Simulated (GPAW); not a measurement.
**BP (P6_3mc): G0W0 on several meshes in GPAW**

Wanted: mesh dependence and cost of G0W0 for BP (P6_3mc).

Calculated with GPAW 26.7.0; LDA and many-body steps on it, plane waves.

### 1. The starting structure

It takes space group P6_3mc (No. 186, hexagonal). The conventional cell has a = 3.188 Å, b = 3.188 Å, c = 5.290 Å, α = 90.00°, β = 90.00°, γ = 120.00°. Nearest to B lie 4 P at 1.96 to 1.98 Å. Nearest to P lie 4 B at 1.96 to 1.98 Å. Farther neighbours are not listed.

Structure file:

```cif
data_structure
_symmetry_space_group_name_H-M 'P6_3mc'
_symmetry_Int_Tables_number 186
_cell_length_a 3.1883
_cell_length_b 3.1883
_cell_length_c 5.2901
_cell_angle_alpha 90.000
_cell_angle_beta 90.000
_cell_angle_gamma 120.000
_cell_volume 46.57
loop_
_atom_site_label
_atom_site_type_symbol
_atom_site_symmetry_multiplicity
_atom_site_Wyckoff_symbol
_atom_site_fract_x
_atom_site_fract_y
_atom_site_fract_z
_atom_site_occupancy
B1 B 2 b 0.66667 0.33333 0.50041 1
P1 P 2 b 0.66667 0.33333 0.87459 1
```

The cell and positions are those that the Materials Project relaxed with its own functionals (PBE, PBE+U or r2SCAN), kept fixed. This is not the form that BP usually takes at ambient conditions.

### 2. Empty states on the mesh, 3×3×2 mesh, 309 bands

This step: GPAW 26.7.0; DFT, LDA, plane waves, PAW.

The sums over transitions need many empty states on a uniform mesh; this step solves for them.

The input, run.py:

```python
import json
import numpy as np
from gpaw.mpi import world
from gpaw import GPAW

calc = GPAW('gs.gpw').fixed_density(kpts={'size': (3, 3, 2), 'gamma': True},
    parallel={'domain': 1, 'band': 1},
    txt='nscf.txt')
calc.diagonalize_full_hamiltonian(nbands=309)
calc.write('full.gpw', mode='all')
res = {}
kpts = calc.get_ibz_k_points()
res['kpts'] = kpts
res['eigenvalues'] = [calc.get_eigenvalues(kpt=k) for k in range(len(kpts))]
res['n_electrons'] = calc.get_number_of_electrons()

if world.rank == 0:
    with open('result.json', 'w') as f:
        json.dump(res, f, default=lambda x: x.tolist())
```

On the command line:

```console
$ mpirun -n 4 gpaw python run.py
```

Numbers of over 12 decimals in the logs are rounded to 6 here.

The program printed:

```text
Diagonalizing LCAO Hamiltonian
Converting LCAO to pw mode
convergence criteria:
- Maximum integral of absolute [eigenst]ate change: 4e-08 eV^2 / valence electron
maximum number of iterations: 100

SCF iterations
|iter     |     time |      energy | eigst |  dens |
|iter:   1|  |             | +1.05 |       |
|iter:   2|  |             | -0.60 |       |
|iter:   3|  |             | -1.18 |       |
[...]
|iter:   9|  |             | -6.17 |       |
|iter:  10|  |             | -6.87 |       |
|iter:  11|  |             | -7.64c|       |
SCF steps: 11
  __  _  _
 | _ |_)|_||  |
 |__||  | ||/\| - 26.7.0

Input parameters:
  mode=PW(ecut=600.0),
  convergence={'density': 1e-06, 'bands': -3},
  gpts=array([20, 20, 30]),
  kpts=MonkhorstPack(size=(3, 3, 2), gamma=True),
  maxiter=100,
  nbands=16,
  occupations=Occupations(name='fermi-dirac', width=0.001, fixmagmom=False),
  parallel={'domain': 1, 'band': 1},
  xc=XC(name='LDA')
Matrix size: 1533x1533
# Writing to full.gpw (mode='all')
  [... matrices ...]

timing:  # [seconds]
  Total: 8.780  # ━━━━━━━━━━━━━━━━━━━━━━━━━━━━━━━━━━━━━━━━━━━━━━━━━━━━━━━━━━━
```

The job ended after 12 s (4 MPI ranks of Arm Neoverse V1, shared host; peak memory 1.3 GiB; 50 s of CPU time).

Numbers from this step:

| Item | Value |
| --- | --- |
| gap | 0.9095 eV |
| k of the valence top | 0, 0, 0 |
| k of the conduction bottom | 0.3333, 0.3333, 0 |
| least direct gap | 2.720 eV |
| k points computed | 6 |
| lowest point of the top converged band, above the valence top | 182.9529 eV |

On this mesh the gap is 0.910 eV.

### 3. 3×3×2

G0W0 replaces the xc potential by the self-energy, built once from these orbitals. Only a window of levels is corrected, while the sums run over the empty bands that the input names.

This step: G0W0 on LDA, plane waves, PAW.

The input, run.py:

```python
import json
import numpy as np
from gpaw.mpi import world
from gpaw.response.g0w0 import G0W0

gw = G0W0('full.gpw',
    filename='gw',
    kpts=[0, 4],
    bands=(6, 10),
    ecut=60,
    nbands=49,
    integrate_gamma='WS',
    ppa=True)
gw.calculate()
res = {mode: {k: v for k, v in r.items() if k != 'sigma_eskwn'}
       for mode, r in gw.all_results.items()}

if world.rank == 0:
    with open('result.json', 'w') as f:
        json.dump(res, f, default=lambda x: x.tolist())
```

On the command line:

```console
$ mpirun -n 4 gpaw python run.py
```

The program printed:

```text
Using integrator: PointIntegrator
FrequencyGridDescriptor(from 0.000+0.000j to 0.000+27.211j eV, 2 points)
Nonperiodic BCs:  [False False False]
Using integrator: PointIntegrator
FrequencyGridDescriptor(from 0.000+0.000j to 0.000+27.211j eV, 2 points)
Nonperiodic BCs:  [False False False]
  ___  _ _ _
 |   || | | |
 | | || | | |
 |__ ||_____|
 |___|

BZ k-points: Symmetries present (total): 6

  [... matrices ...]
18 k-points: 3 x 3 x 2 Monkhorst-Pack grid + [0.000000,0.000000,1/4]
6 k-points in the irreducible part of the Brillouin zone
       k-points in crystal coordinates                weights
   0:     0.00000000    0.00000000    0.00000000          1/18
   1:     0.00000000    0.00000000    0.50000000          1/18
   2:     0.33333333    0.00000000    0.00000000          6/18
   3:     0.33333333    0.00000000    0.50000000          6/18
   4:     0.33333333    0.33333333    0.00000000          2/18
   5:     0.33333333    0.33333333    0.50000000          2/18

Distributing spins, k-points and bands (1 x 2 x 4) over 4 processes
Number of blocks: 1

Quasi particle states:
k-points (IBZ indices): [0, 4]
Band range: (6, 10)
  [... matrices ...]
Computational parameters:
Plane wave cut-off: 60 eV
Number of bands: 49
Coulomb cutoff: None
Broadening: 0.1 eV

fxc modes: GW
Kernel: RPA
Using Godby-Needs plasmon-pole approximation:
  Fitting energy: i*E0, E0 = 1.000 Hartree
Summing all q:

Calculating screened Coulomb potential
No Coulomb truncation
FrequencyGridDescriptor(from 0.000+0.000j to 0.000+27.211j eV, 2 points)
Removing empty qpoint cache files...

Calculating chi0 body with:
    Ground state adapter containing:
    Number of spins: 1
    Number of kpoints: 18
    Number of irreducible kpoints: 6
    Number of completely occupied states: 8
    Number of partially occupied states: 8
    Occupied states memory: 1.46484375 M / cpu

    Linear response parametrization:
    q_c: [0.0, 0.0, 0.0]
    Number of frequency points: 2
    Planewave cutoff: 60.0
    Number of bands: 49
    Number of planewaves: 43
    Broadening (eta): 1e-06
    comm.size: 4
    kncomm.size: 4
    blockcomm.size: 1

    Memory estimate of potentially large arrays:
        chi0_wGG: 0.056427 M / cpu
Integrating chi0 body.

Symmetries of q_c:
    Direct symmetries (Uq -> q): 6
    Indirect symmetries (TUq -> q): 6
In total 12 allowed symmetries.

  [... matrices ...]
6 groups of equivalent kpoints. 66.666667% reduction.

Integral kind: response function
Integrating chi0 head and wings.

Symmetries of q_c:
    Direct symmetries (Uq -> q): 6
    Indirect symmetries (TUq -> q): 6
In total 12 allowed symmetries.

  [... matrices ...]
6 groups of equivalent kpoints. 66.666667% reduction.

Integral kind: response function wings

Calculating chi0 body with:
    Ground state adapter containing:
    Number of spins: 1
    Number of kpoints: 18
    Number of irreducible kpoints: 6
    Number of completely occupied states: 8
    Number of partially occupied states: 8
    Occupied states memory: 1.46484375 M / cpu

[... the further q-points ...]

Results:
f:      Occupation numbers
eps:     KS-eigenvalues [eV]
vxc:     KS vxc [eV]
exx:     Exact exchange [eV]
sigma:   Self-energies [eV]
dsigma:  Self-energy derivatives
Z:       Renormalization factors
qp:      QP-energies [eV]

k-point 0 (0): (0.000, 0.000, 0.000)                GW
band       f     eps     vxc     exx   sigma  dsigma       Z      qp
                                                                   GW
   6   1.000   8.347 -15.239 -17.002   2.155  -0.246   0.802   8.661
   7   1.000   8.347 -15.239 -17.002   2.155  -0.246   0.802   8.661
   8   0.000  11.067 -13.593  -8.347  -3.943  -0.242   0.805  12.116
   9   0.000  11.067 -13.593  -8.347  -3.942  -0.242   0.805  12.116

k-point 1 (4): (0.333, 0.333, 0.000)                GW
band       f     eps     vxc     exx   sigma  dsigma       Z      qp
                                                                   GW
   6   1.000   3.319 -13.604 -16.834   3.164  -0.281   0.781   3.268
   7   1.000   3.529 -13.596 -16.787   3.095  -0.277   0.783   3.454
   8   0.000   9.256 -10.922  -6.324  -3.734  -0.221   0.819   9.965
   9   0.000  15.620 -14.294  -7.270  -5.254  -0.278   0.783  17.005
```

Run time: 6.1 s. Hardware: 4 MPI ranks; peak memory 0.96 GiB; 24 s of CPU time.

This step gave:

```yaml
g0w0_gap_on_the_points_computed: 1.304 eV
least_direct_g0w0_gap_on_the_computed_points: 3.455 eV
z_at_the_valence_top: 0.8023
z_at_the_conduction_bottom: 0.8192
starting_gap_on_the_mesh: 0.9095 eV
k_of_the_valence_top: 0, 0, 0
k_of_the_conduction_bottom: 0.3333, 0.3333, 0
```

The gap on the mesh goes from 0.91 eV to 1.30 eV, a correction of +0.39 eV.

### 4. Empty states on the mesh, 6×6×4 mesh, 59 bands

This step: DFT, LDA, plane waves, PAW.

The input, run.py:

```python
import json
import numpy as np
from gpaw.mpi import world
from gpaw import GPAW

calc = GPAW('gs.gpw').fixed_density(kpts={'size': (6, 6, 4), 'gamma': True},
    nbands=68,
    convergence={'bands': 59},
    txt='nscf.txt')
calc.write('full.gpw', mode='all')
res = {}
kpts = calc.get_ibz_k_points()
res['kpts'] = kpts
res['eigenvalues'] = [calc.get_eigenvalues(kpt=k) for k in range(len(kpts))]
res['n_electrons'] = calc.get_number_of_electrons()

if world.rank == 0:
    with open('result.json', 'w') as f:
        json.dump(res, f, default=lambda x: x.tolist())
```

On the command line:

```console
$ mpirun -n 4 gpaw python run.py
```

The program printed:

```text
Diagonalizing LCAO Hamiltonian
Converting LCAO to pw mode
convergence criteria:
- Maximum integral of absolute [eigenst]ate change: 4e-08 eV^2 / valence electron
maximum number of iterations: 100

SCF iterations
|iter     |     time |      energy | eigst |  dens |
|iter:   1|  |             | +4.11 |       |
|iter:   2|  |             | +2.88 |       |
|iter:   3|  |             | +1.63 |       |
[...]
|iter:  13|  |             | -6.82 |       |
|iter:  14|  |             | -7.29 |       |
|iter:  15|  |             | -7.60c|       |
SCF steps: 15
  __  _  _
 | _ |_)|_||  |
 |__||  | ||/\| - 26.7.0

Input parameters:
  mode=PW(ecut=600.0),
  convergence={'bands': 59},
  gpts=array([20, 20, 30]),
  kpts=MonkhorstPack(size=(6, 6, 4), gamma=True),
  maxiter=100,
  nbands=68,
  occupations=Occupations(name='fermi-dirac', width=0.001, fixmagmom=False),
  parallel={},
  xc=XC(name='LDA')
# Writing to full.gpw (mode='all')
  [... matrices ...]

timing:  # [seconds]
  Total: 0.050  # ━━━━━━━━━━━━━━━━━━━━━━━━━━━━━━━━━━━━━━━━━━━━━━━━━━━━━━━━━━━
```

Elapsed: 18 s, on 4 MPI ranks; peak memory 0.72 GiB.

This step gave:

```
gap                                                           : 0.9095 eV
k of the valence top                                          : 0, 0, 0
k of the conduction bottom                                    : 0.3333, 0.3333, 0
least direct gap                                              : 2.720 eV
k points computed                                             : 24
lowest point of the top converged band, above the valence top : 46.93 eV
```

On this mesh the gap is 0.910 eV.

### 5. 6×6×4

This step: G0W0 on LDA, plane waves, PAW.

The input, run.py:

```python
import json
import numpy as np
from gpaw.mpi import world
from gpaw.response.g0w0 import G0W0

gw = G0W0('full.gpw',
    filename='gw',
    kpts=[0, 14],
    bands=(6, 10),
    ecut=60,
    nbands=49,
    integrate_gamma='WS',
    ppa=True)
gw.calculate()
res = {mode: {k: v for k, v in r.items() if k != 'sigma_eskwn'}
       for mode, r in gw.all_results.items()}

if world.rank == 0:
    with open('result.json', 'w') as f:
        json.dump(res, f, default=lambda x: x.tolist())
```

On the command line:

```console
$ mpirun -n 4 gpaw python run.py
```

The program printed:

```text
Using integrator: PointIntegrator
FrequencyGridDescriptor(from 0.000+0.000j to 0.000+27.211j eV, 2 points)
Nonperiodic BCs:  [False False False]
Using integrator: PointIntegrator
FrequencyGridDescriptor(from 0.000+0.000j to 0.000+27.211j eV, 2 points)
Nonperiodic BCs:  [False False False]
  ___  _ _ _
 |   || | | |
 | | || | | |
 |__ ||_____|
 |___|

BZ k-points: Symmetries present (total): 6

  [... matrices ...]
144 k-points: 6 x 6 x 4 Monkhorst-Pack grid + [1/12,1/12,1/8]
24 k-points in the irreducible part of the Brillouin zone
       k-points in crystal coordinates                weights
   0:     0.00000000    0.00000000    0.00000000          1/144
   1:     0.00000000    0.00000000    0.25000000          2/144
   2:     0.00000000    0.00000000    0.50000000          1/144
[...]
9:     0.33333333   -0.16666667    0.50000000          6/144
          ...
  23:     0.50000000    0.50000000    0.50000000          3/144

Distributing spins, k-points and bands (1 x 2 x 4) over 4 processes
Number of blocks: 1

Quasi particle states:
k-points (IBZ indices): [0, 14]
Band range: (6, 10)
  [... matrices ...]
Computational parameters:
Plane wave cut-off: 60 eV
Number of bands: 49
Coulomb cutoff: None
Broadening: 0.1 eV

fxc modes: GW
Kernel: RPA
Using Godby-Needs plasmon-pole approximation:
  Fitting energy: i*E0, E0 = 1.000 Hartree
Summing all q:

Calculating screened Coulomb potential
No Coulomb truncation
FrequencyGridDescriptor(from 0.000+0.000j to 0.000+27.211j eV, 2 points)
Removing empty qpoint cache files...

Calculating chi0 body with:
    Ground state adapter containing:
    Number of spins: 1
    Number of kpoints: 144
    Number of irreducible kpoints: 24
    Number of completely occupied states: 8
[...]
q_c: [1.3877787807814457e-17, 1.3877787807814457e-17, 0.0]
    Number of frequency points: 2
    Planewave cutoff: 60.0
    Number of bands: 49
    Number of planewaves: 43
    Broadening (eta): 1e-06
    comm.size: 4
    kncomm.size: 4
    blockcomm.size: 1

    Memory estimate of potentially large arrays:
        chi0_wGG: 0.056427 M / cpu
Integrating chi0 body.

Symmetries of q_c:
    Direct symmetries (Uq -> q): 6
    Indirect symmetries (TUq -> q): 6
In total 12 allowed symmetries.

  [... matrices ...]
24 groups of equivalent kpoints. 83.333333% reduction.

Integral kind: response function
Integrating chi0 head and wings.

Symmetries of q_c:
    Direct symmetries (Uq -> q): 6
    Indirect symmetries (TUq -> q): 6
In total 12 allowed symmetries.

  [... matrices ...]
24 groups of equivalent kpoints. 83.333333% reduction.

Integral kind: response function wings

Calculating chi0 body with:
    Ground state adapter containing:
    Number of spins: 1
    Number of kpoints: 144
    Number of irreducible kpoints: 24
    Number of completely occupied states: 8
    Number of partially occupied states: 8
[... the further q-points ...]

Results:
f:      Occupation numbers
eps:     KS-eigenvalues [eV]
vxc:     KS vxc [eV]
exx:     Exact exchange [eV]
sigma:   Self-energies [eV]
dsigma:  Self-energy derivatives
Z:       Renormalization factors
qp:      QP-energies [eV]

k-point 0 (0): (0.000, 0.000, 0.000)                GW
band       f     eps     vxc     exx   sigma  dsigma       Z      qp
                                                                   GW
   6   1.000   8.347 -15.239 -16.491   1.717  -0.246   0.802   8.719
   7   1.000   8.347 -15.239 -16.491   1.717  -0.246   0.802   8.719
   8   0.000  11.067 -13.593  -8.533  -3.746  -0.243   0.805  12.124
[...]
k-point 1 (14): (0.333, 0.333, 0.000)                GW
band       f     eps     vxc     exx   sigma  dsigma       Z      qp
                                                                   GW
[...]
8   0.000   9.256 -10.922  -6.455  -3.568  -0.222   0.818   9.991
   9   0.000  15.620 -14.294  -7.251  -5.243  -0.283   0.779  17.023
```

Elapsed: 44 s, on 4 MPI ranks; peak memory 1.3 GiB.

Numbers from this step:

```
G0W0 gap on the points computed              : 1.271 eV
least direct G0W0 gap on the computed points : 3.404 eV
Z at the valence top                         : 0.8024
Z at the conduction bottom                   : 0.8183
starting gap on the mesh                     : 0.9095 eV
k of the valence top                         : 0, 0, 0
k of the conduction bottom                   : 0.3333, 0.3333, 0
```

Against G0W0 in GPAW (3×3×2 mesh, 49 bands, screening to 60 eV, Godby-Needs plasmon pole), the gap moves by −0.032 eV.

### 6. Side by side

Times are wall times on 4 MPI ranks of Arm Neoverse V1, shared host, good to a factor of about two.

```tsv
run	mesh	bands	screening cutoff (eV)	DFT gap (eV)	gap on the mesh (eV)	direct (eV)	time
3×3×2	3×3×2	49	60	0.910	1.304	3.455	6.1 s
6×6×4	6×6×4	49	60	0.910	1.271	3.404	44 s
```

### 7. What came out

```json
{"3×3×2": "1.304 eV", "6×6×4": "1.271 eV", "known limits": "not at the basis limit; coarse k mesh"}
```

In words: 6×6×4: −0.032 eV against 3×3×2. Bands and cutoff are finite, so the gap is not at the basis limit. The miss can reach some tenths of an eV and take either sign; the mesh is an error of its own. These stock PAW sets were not made for GW. In the G0W0 runs levels were corrected at 2 k points alone, so a gap called «on the mesh» is the least over those, and an edge elsewhere would be missed. The 3×3×2 mesh is coarse for this cell, which bears on the long-range parts of exchange and screening.

[Paths, hosts, dates, memory and timing lines, banners, echoed tables and standing remarks are left out of the program output.]

[Logs are printed without paths, hosts, clocks, repeated set-up lines and the standing remarks that a program may print on its own settings, such as how far it seeks lower states.]

[Runs of the session that timed out or met a known fault of the program may be left out.]

[Hosts, paths, dates, database ids (printed as entryN), source tags and the programs' standing remarks are cut or masked in the printed files.]
